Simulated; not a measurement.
**LiF (Fm-3m): Ga_Li, q = +2**

Wanted: the geometry of Ga_Li at charge +2 in LiF (Fm-3m), and the states that it brings. We take a cell of 54 host atoms with 1 Li taken out and 1 Ga put in.

Calculated with an electronic-structure code; plane-wave PAW DFT, PBEsol; relaxation and single points of a defect supercell at fixed charge in a uniform background.

## Step 1: Set-up

The cell holds 54 atoms: 26 Li, 27 F and 1 Ga. Its edges and angles: a = 8.499 Å, b = 8.499 Å, c = 8.499 Å, α = 60.0°, β = 60.0°, γ = 60.0°. It derives from LiF (space group Fm-3m). Nearest the centre at fractional (0.667, 0.667, 0.333): Ga51 at 0.00 Å, F32 at 2.00 Å, F34 at 2.00 Å, F28 at 2.00 Å, F44 at 2.00 Å, F46 at 2.00 Å, F50 at 2.00 Å, Li35 at 2.83 Å. The cell carries charge +2.

The host's dielectric constants go in as inputs: 2.09 for the electrons alone, 9.46 with the ions, from a response run on this crystal (DFPT, PBEsol) at that run's own cell.

The cell's shortest repeat is 8.5 Å.

## Step 2: Relaxing the atoms, PBEsol

Random displacements of about 0.05 Å break the site symmetry at the start, so that the relaxation can reach a distorted minimum if there is one. Forces are taken at one point at (¼, ¼, ¼). The cell holds 2 electrons fewer than the neutral one, with a uniform background that keeps it neutral on the whole.

File qp2.relax/input.yaml:

```yaml
crystal:
  lattice:
    - [0.0, 6.00988155, 6.00988155]
    - [6.00988155, 0.0, 6.00988155]
    - [6.00988155, 6.00988155, 0.0]
  atoms:
    - { symbol: Li, position: [0.0, 0.0, 0.0] }
    - { symbol: F, position: [0.16666667, 0.16666667, 0.16666667] }
    - { symbol: Li, position: [0.0, 0.0, 0.33333333] }
    - { symbol: F, position: [0.16666667, 0.16666667, 0.5] }
    - { symbol: Li, position: [0.0, 0.0, 0.66666667] }
    - { symbol: F, position: [0.16666667, 0.16666667, 0.83333333] }
    - { symbol: Li, position: [0.0, 0.33333333, 0.0] }
    - { symbol: F, position: [0.16666667, 0.5, 0.16666667] }
    - { symbol: Li, position: [0.0, 0.33333333, 0.33333333] }
    - { symbol: F, position: [0.16666667, 0.5, 0.5] }
    - { symbol: Li, position: [0.0, 0.33333333, 0.66666667] }
    - { symbol: F, position: [0.16666667, 0.5, 0.83333333] }
    - { symbol: Li, position: [0.0, 0.66666667, 0.0] }
    - { symbol: F, position: [0.16666667, 0.83333333, 0.16666667] }
    - { symbol: Li, position: [0.0, 0.66666667, 0.33333333] }
    - { symbol: F, position: [0.16666667, 0.83333333, 0.5] }
    - { symbol: Li, position: [0.0, 0.66666667, 0.66666667] }
    - { symbol: F, position: [0.16666667, 0.83333333, 0.83333333] }
    - { symbol: Li, position: [0.33333333, 0.0, 0.0] }
    - { symbol: F, position: [0.5, 0.16666667, 0.16666667] }
    - { symbol: Li, position: [0.33333333, 0.0, 0.33333333] }
    - { symbol: F, position: [0.5, 0.16666667, 0.5] }
    - { symbol: Li, position: [0.33333333, 0.0, 0.66666667] }
    - { symbol: F, position: [0.5, 0.16666667, 0.83333333] }
    - { symbol: Li, position: [0.33333333, 0.33333333, 0.0] }
    - { symbol: F, position: [0.5, 0.5, 0.16666667] }
    - { symbol: Li, position: [0.33333333, 0.33333333, 0.33333333] }
    - { symbol: F, position: [0.5, 0.5, 0.5] }
    - { symbol: Li, position: [0.33333333, 0.33333333, 0.66666667] }
    - { symbol: F, position: [0.5, 0.5, 0.83333333] }
    - { symbol: Li, position: [0.33333333, 0.66666667, 0.0] }
    - { symbol: F, position: [0.5, 0.83333333, 0.16666667] }
    - { symbol: Li, position: [0.33333333, 0.66666667, 0.33333333] }
    - { symbol: F, position: [0.5, 0.83333333, 0.5] }
    - { symbol: Li, position: [0.33333333, 0.66666667, 0.66666667] }
    - { symbol: F, position: [0.5, 0.83333333, 0.83333333] }
    - { symbol: Li, position: [0.66666667, 0.0, 0.0] }
    - { symbol: F, position: [0.83333333, 0.16666667, 0.16666667] }
    - { symbol: Li, position: [0.66666667, 0.0, 0.33333333] }
    - { symbol: F, position: [0.83333333, 0.16666667, 0.5] }
    - { symbol: Li, position: [0.66666667, 0.0, 0.66666667] }
    - { symbol: F, position: [0.83333333, 0.16666667, 0.83333333] }
    - { symbol: Li, position: [0.66666667, 0.33333333, 0.0] }
    - { symbol: F, position: [0.83333333, 0.5, 0.16666667] }
    - { symbol: Li, position: [0.66666667, 0.33333333, 0.33333333] }
    - { symbol: F, position: [0.83333333, 0.5, 0.5] }
    - { symbol: Li, position: [0.66666667, 0.33333333, 0.66666667] }
    - { symbol: F, position: [0.83333333, 0.5, 0.83333333] }
    - { symbol: Li, position: [0.66666667, 0.66666667, 0.0] }
    - { symbol: F, position: [0.83333333, 0.83333333, 0.16666667] }
    - { symbol: Ga, position: [0.66666667, 0.66666667, 0.33333333] }
    - { symbol: F, position: [0.83333333, 0.83333333, 0.5] }
    - { symbol: Li, position: [0.66666667, 0.66666667, 0.66666667] }
    - { symbol: F, position: [0.83333333, 0.83333333, 0.83333333] }
  host:
    repeats: [3, 3, 3]
    atoms:
      - { symbol: Li, position: [0.0, 0.0, 0.0] }
      - { symbol: F, position: [0.5, 0.5, 0.5] }
total_charge: 2
basis:
  ecutwfc: 420
  xc_grid: 2
hamiltonian:
  xc: pbesol
  pseudopotentials: { kind: paw, paw: { folder: soft_1 }, xc_functional: pbe }
kpoints:
  mp_grid: { grid: [1, 1, 1], shift: [0.25, 0.25, 0.25] }
scf:
  occupations: { method: fixed }
  max_iter: 60
output:
  forces: true
  charged_corrections:
    epsilon: 2.09
    static_epsilon: 9.46
    defect_position: [0.666667, 0.666667, 0.333333]
relax:
  f_tol: 0.02
  max_steps: 80
  random_displacement: { amplitude: 0.05, seed: 9423 }
checkpoint:
  write: "../qp2.relax.run"
  compress: false
  write_wavefunctions: true
  write_every: 100000
```

Launch:

```sh
$ dft run input.yaml --threads 4 --pin off --max-ram 7536MiB --backend cpu --events-out ev --progress --plain --runs-dir out
```

Numbers of over 12 decimals in the logs are rounded to 6 here.

Log:

```text
[... repeated set-up lines and file paths are left out, and long positions are rounded to six places ...]
Engine: dft, aarch64-unknown-linux-gnu
Pseudopotentials: kind: paw
Pseudopotential: Li, paw, valence charge 3, recommended cutoff 420 eV (normal), soft_1/Li.paw
Pseudopotential: F, paw, valence charge 7, recommended cutoff 420 eV (normal), soft_1/F.paw
Pseudopotential: Ga, paw, valence charge 13, recommended cutoff 420 eV (normal), soft_1/Ga.paw
Functional definition: PBEsol
  exchange = pbesol_x
  correlation = pbesol_c
Crystal: 54 atoms, lattice volume = 434.138 Å³
Basis set: ecut = 420 eV, 8441 PW (Γ), exchange–correlation on 120×120×120 points (8 copies of the dense FFT grid, shifted against one another)
Bands: 193, of which v1, the nominal top of the filled ones, is band 139 counted from 1 (138 counted from 0)
Symmetry: 1 space group operations
k-points: 1
Non-local potential: Li, projectors of the file, l = 0: 3, l = 1: 2, l = 2: 1
Non-local potential: F, projectors of the file, l = 0: 2, l = 1: 2, l = 2: 1
Non-local potential: Ga, projectors of the file, l = 0: 2, l = 1: 2, l = 2: 3, l = 3: 1
PAW form: soft (Blöchl's): semilocal exchange-correlation on the pseudo side does not see the compensation charge
PAW frozen core: F, regenerated for the run's functional, and the local potential with it (the file was generated under x = pbe(κ = 0.804, μ = 0.219515), c = pbe(β = 0.066725))
PAW frozen core: Ga, regenerated for the run's functional, and the local potential with it (the file was generated under x = pbe(κ = 0.804, μ = 0.219515), c = pbe(β = 0.066725))
PAW one-centre angular grid: Li, 110 points (default); XC on 64 Gauss nodes
PAW one-centre angular grid: F, 110 points (default); XC on 64 Gauss nodes
PAW one-centre angular grid: Ga, 590 points (default); XC on 64 Gauss nodes
Initial density: superposition of atomic densities (chi_scale 0.1, normalization cell, long waves kept (reshape's long-wave potential 0.58 eV rms))
Initial wavefunctions: pseudopotential atomic-orbital guess
Functional: x = pbesol(κ = 0.804, μ = 0.123457), c = pbesol(β = 0.046)
SCF iter   1: F=—  HF=-30725.766168 eV  |F-HF|=—  |Δ(HF+E_count)|=         —  Δρ=9.63e-2  dr2=2.16e1  ethr=3.10e-3  ⟨swp⟩=4.0  Hψ=576  notcnv=0  defer=50
preconditioner: auto → Resta (q_TF=auto, 2.533 Å⁻¹)  ε∞=2.8  [insulator: Δε(μ)=3.551 eV  Ē_g=20.238 eV  n_scr=112 (ndim 8)  ℏωp=26.8 eV  f_vac=0.000  ε∞_Penn≈2.8]
SCF iter   2: F=—  HF=-30722.933498 eV  |F-HF|=—  |Δ(HF+E_count)|=    2.83e0  Δρ=4.58e-2  dr2=4.68e0  ethr=3.10e-3  ⟨swp⟩=3.0  Hψ=379  notcnv=0  defer=51
SCF iter   3: F=—  HF=-30722.785679 eV  |F-HF|=—  |Δ(HF+E_count)|=   1.48e-1  Δρ=1.82e-2  dr2=1.02e0  ethr=1.68e-3  ⟨swp⟩=3.0  Hψ=319  notcnv=0  defer=50
SCF iter   4: F=—  HF=-30722.636655 eV  |F-HF|=—  |Δ(HF+E_count)|=   1.49e-1  Δρ=4.70e-3  dr2=4.58e-2  ethr=3.69e-4  ⟨swp⟩=3.0  Hψ=258  notcnv=0  defer=52
SCF iter   5: F=—  HF=-30722.678406 eV  |F-HF|=—  |Δ(HF+E_count)|=   4.18e-2  Δρ=3.01e-3  dr2=2.28e-2  ethr=1.65e-5  ⟨swp⟩=3.0  Hψ=315  notcnv=0  defer=52
SCF iter   6: F=—  HF=-30722.672381 eV  |F-HF|=—  |Δ(HF+E_count)|=   6.03e-3  Δρ=5.91e-4  dr2=5.42e-4  ethr=8.21e-6  ⟨swp⟩=3.0  Hψ=254  notcnv=0  defer=52
SCF iter   7: F=—  HF=-30722.673227 eV  |F-HF|=—  |Δ(HF+E_count)|=   8.47e-4  Δρ=1.31e-4  dr2=6.31e-5  ethr=1.95e-7  ⟨swp⟩=2.0  Hψ=255  notcnv=0  defer=51
SCF iter   8: F=—  HF=-30722.673300 eV  |F-HF|=—  |Δ(HF+E_count)|=   7.27e-5  Δρ=1.51e-4  dr2=5.36e-5  ethr=3.60e-9  ⟨swp⟩=4.0  Hψ=498  notcnv=0
SCF iter   9: F=-30722.673283 eV  HF=-30722.673284 eV  |F-HF|=7.94e-7  |Δ(HF+E_count)|=   1.59e-5  Δρ=2.06e-5  dr2=1.24e-6  ethr=3.60e-9  ⟨swp⟩=2.0  Hψ=534  notcnv=0
SCF 1 converged in 9 iterations: F = -30722.673283 eV  dr2 = 1.24e-6
  greatest PAW one-centre occupation: 1.000 electrons in one spin orbital (limit 2), on the Li atom at site 30 (counted from 0), in its partial waves of l = 0
relax step   1: F+E_penalty+E_count = -30722.67328347 eV  Δ(F+E_penalty+E_count) = +0.000e0 eV  max|allowed force component| = 2.349e0 eV/Å  Δτ_max = 0.0000 Å  (9 SCF iters, dr2 threshold 1.00e-5 eV, accepted)
[... the SCF cycles and remarks between the steps are left out from here to the last step ...]
relax step   2: F+E_penalty+E_count = -30724.38483869 eV  Δ(F+E_penalty+E_count) = -1.712e0 eV  max|allowed force component| = 1.413e0 eV/Å  Δτ_max = 0.0809 Å  (6 SCF iters, dr2 threshold 1.00e-4 eV, accepted)
relax step   3: F+E_penalty+E_count = -30725.08410390 eV  Δ(F+E_penalty+E_count) = -6.993e-1 eV  max|allowed force component| = 4.299e-1 eV/Å  Δτ_max = 0.1013 Å  (6 SCF iters, dr2 threshold 1.00e-4 eV, accepted)
relax step   4: F+E_penalty+E_count = -30725.13062805 eV  Δ(F+E_penalty+E_count) = -4.652e-2 eV  max|allowed force component| = 3.864e-2 eV/Å  Δτ_max = 0.0478 Å  (6 SCF iters, dr2 threshold 1.71e-5 eV, accepted)
SCF iter   1: F=—  HF=-30725.130584 eV  |F-HF|=—  |Δ(HF+E_count)|=         —  Δρ=4.42e-4  dr2=2.39e-4  ethr=1.23e-6  ⟨swp⟩=4.0  Hψ=373  notcnv=0  defer=52
SCF iter   2: F=—  HF=-30725.130623 eV  |F-HF|=—  |Δ(HF+E_count)|=   3.93e-5  Δρ=2.13e-4  dr2=5.96e-5  ethr=8.58e-8  ⟨swp⟩=2.0  Hψ=206  notcnv=0  defer=47
SCF iter   3: F=—  HF=-30725.131099 eV  |F-HF|=—  |Δ(HF+E_count)|=   4.76e-4  Δρ=5.20e-5  dr2=7.20e-6  ethr=2.14e-8  ⟨swp⟩=2.0  Hψ=213  notcnv=0  defer=45
SCF iter   4: F=—  HF=-30725.131099 eV  |F-HF|=—  |Δ(HF+E_count)|=   7.95e-7  Δρ=1.22e-5  dr2=5.31e-7  ethr=2.59e-9  ⟨swp⟩=2.0  Hψ=261  notcnv=0  defer=45
SCF iter   5: F=-30725.131099 eV  HF=-30725.131099 eV  |F-HF|=3.05e-8  |Δ(HF+E_count)|=   2.21e-9  Δρ=3.19e-6  dr2=3.47e-8  ethr=3.60e-11  ⟨swp⟩=4.0  Hψ=525  notcnv=0
SCF 5 converged in 5 iterations: F = -30725.131099 eV  dr2 = 3.47e-8
relax step   5: F+E_penalty+E_count = -30725.13109857 eV  Δ(F+E_penalty+E_count) = -4.705e-4 eV  max|allowed force component| = 5.680e-3 eV/Å  Δτ_max = 0.0033 Å  (5 SCF iters, accepted)
NSCF: frozen V_eff on 1 k-points
the band table was solved once a step of the walk had ended and its energy, with any forces and stress, was formed, with the checks that follow a solve (911 applications of the Hamiltonian). They found nothing against the state; [...]
SCF converged after 5 iterations
Free energy (F): -30725.131099 eV
Harris-Foulkes:  -30725.131099 eV  (|F-HF|=3.05e-8)
Internal energy: -30725.131099 eV  (E = F + TS)
E sigma→0 (E₀):  -30725.131099 eV
Fermi energy:    1.436999 eV
--- Per-component energies (eV) ---
  E_band       = -3089.628274
  E_kinetic    = 5899.965469
  E_local      = -19275.076302  (includes V_loc(G=0)·N_el)
  E_nonlocal   = 1772.192790
  E_hartree    = 7176.643653
  E_xc         = -2353.665384
  E_vxc        = -3015.667476  (∫ρ·V_xc dr)
  E_paw        = -7905.173984  (= ΣΔE_a)
  E_vpaw       = -2824.364628  (= ΣTr[D̂ρ^β])
  E_aug_tail   = 0.025201  (compensation charges beyond the density's cutoff)
  E_ewald      = -16042.051472
  E_core_change = 2.008931  (= ΣΔE_core)
  E_smearing   = -0.000000  (= −TS)
  E_closure    = 0.000000  (closes the sum)
  E_deformation_potential = 32.202054  (in the stress; not in F)
  Σ components = -30725.131099   (vs F -30725.131099, Δ=0.00e0)
--- Forces (eV/Å), atoms counted from 1 ---
  atom   1  Li    -0.00188053     0.00189733     0.00226085
  atom   2  F      0.00176154    -0.00009206     0.00111575
  [... 25 atoms left out ...]
  atom  28  F     -0.00047335    -0.00085600     0.00269437
  [... 3 atoms left out ...]
  atom  32  F      0.00080609     0.00568004    -0.00033868
  [... 1 atom left out ...]
  atom  34  F     -0.00220647    -0.00163626     0.00024952
  atom  35  Li    -0.00044340     0.00255113    -0.00042296
  [... 8 atoms left out ...]
  atom  44  F      0.00295223    -0.00111571     0.00113210
  [... 1 atom left out ...]
  atom  46  F      0.00108820    -0.00452432     0.00184385
  atom  47  Li    -0.00121456     0.00076038    -0.00101026
  [... 2 atoms left out ...]
  atom  50  F      0.00132367    -0.00201258    -0.00279262
  atom  51  Ga     0.00079885    -0.00001765    -0.00217171
  [... 1 atom left out ...]
  atom  53  Li     0.00054334    -0.00012367     0.00185825
  [... 1 atom left out ...]
  max |Σ_I F_I| component: 2.74e-5 eV/Å
--- Charged-cell corrections in eV (Makov–Payne, q = +2.000 e, ε = 9.460) ---
  F (periodic)     = -30725.131099  (uncorrected; the corrections below are reported, never added to it)
  E_corr1          = +1.161237  (monopole, q²α_M/2εL)
  F Makov-Payne    = -30723.969861  (F + E_corr1; no measured alignment; for a localised charge, not one spread in a band: unchecked)
  no potential alignment in this run, which stands beside a crystal: run the host's input off dft write-host-input, and read the two finished runs by dft place-levels (neither reads a slab, a wire or a sheet, whose cell leaves a vacuum)
--- Band table (eV) ---
  k-point 0: bands = ["-38.6595", "-38.6438", "-38.6401", "-38.6399", [... 185 left out ...] "18.6808", "18.7628", "18.7645", "18.8374"]
--- Relaxed structure (5 steps of the walk, 5 accepted, 0 SCFs on fresh bases) ---
  F+E_penalty+E_count = -30725.13109857 eV   max|allowed force component| = 5.680e-3 eV/Å
  atoms:
    - { symbol: Li, position: [0.005426, 0.006195, -0.006768] }
    - { symbol: F, position: [0.166616, 0.167068, 0.164195] }
    [... 25 atoms left out ...]
    - { symbol: F, position: [0.508821, 0.509229, 0.489889] }
    [... 3 atoms left out ...]
    - { symbol: F, position: [0.508874, 0.824707, 0.174353] }
    [... 1 atom left out ...]
    - { symbol: F, position: [0.509106, 0.824806, 0.490068] }
    - { symbol: Li, position: [0.317922, 0.667181, 0.680783] }
    [... 8 atoms left out ...]
    - { symbol: F, position: [0.824305, 0.509135, 0.174446] }
    [... 1 atom left out ...]
    - { symbol: F, position: [0.824508, 0.509251, 0.490127] }
    - { symbol: Li, position: [0.666528, 0.318511, 0.680909] }
    [... 2 atoms left out ...]
    - { symbol: F, position: [0.824599, 0.824761, 0.174607] }
    - { symbol: Ga, position: [0.666711, 0.667004, 0.332226] }
    [... 1 atom left out ...]
    - { symbol: Li, position: [0.666605, 0.667129, 0.680888] }
    [... 1 atom left out ...]
```

Elapsed: 20 s, on 4 threads of Arm Neoverse V1, shared host; peak memory 0.84 GiB.

Step by step:

| step | energy less that of the first step (eV) | largest force component (eV/Å) |
| --- | --- | --- |
| 1 | 0.0000 | 2.3488 |
| 2 | -1.7116 | 1.4134 |
| 3 | -2.4108 | 0.4299 |
| 4 | -2.4573 | 0.0386 |
| 5 | -2.4578 | 0.0057 |

The atoms that moved most (Å, from the sites as typed, ahead of the random displacement, the mean shift of all atoms taken out):

| atom | dx | dy | dz | length |
| --- | --- | --- | --- | --- |
| Li15 | 0.001 | 0.092 | 0.093 | 0.131 |
| Li45 | -0.092 | -0.001 | -0.093 | 0.130 |
| Li9 | -0.092 | 0.093 | 0.000 | 0.130 |
| Li13 | -0.092 | 0.000 | 0.093 | 0.130 |
| Li53 | 0.092 | 0.092 | 0.000 | 0.130 |
| Li39 | 0.092 | 0.001 | 0.092 | 0.130 |
| Li33 | -0.001 | -0.092 | -0.092 | 0.130 |
| Li49 | -0.091 | -0.093 | -0.001 | 0.130 |

The largest force component ends at 0.0057 eV/Å, within the tolerance of 0.02 eV/Å. The energy fell by 2.46 eV, counted from the randomly displaced start.

Neighbours of Ga51 at the end:

| atom | distance (Å) |
| --- | --- |
| F34 | 1.897 |
| F50 | 1.897 |
| F44 | 1.897 |
| F28 | 1.897 |
| F46 | 1.897 |
| F32 | 1.897 |
| Li9 | 2.963 |
| Li47 | 2.963 |
| Li13 | 2.963 |
| Li49 | 2.963 |
| Li37 | 2.963 |
| Li15 | 2.963 |
| Li45 | 2.963 |
| Li21 | 2.963 |
| Li53 | 2.963 |
| Li35 | 2.963 |

[end of part 1 of 2]

[Logs are printed without paths, hosts, clocks, repeated set-up lines and the standing remarks that a program may print on its own settings, such as how far it seeks lower states.]

[Hosts, paths, dates, database ids (printed as entryN), source tags and the programs' standing remarks are cut or masked in the printed files.]

[A defect's name tells the site on which it was built; relaxed atoms can leave that site.]

[For some hosts the program warned that the k-mesh of the response run may be too coarse for force constants and the static dielectric constant; such warnings are not shown here.]
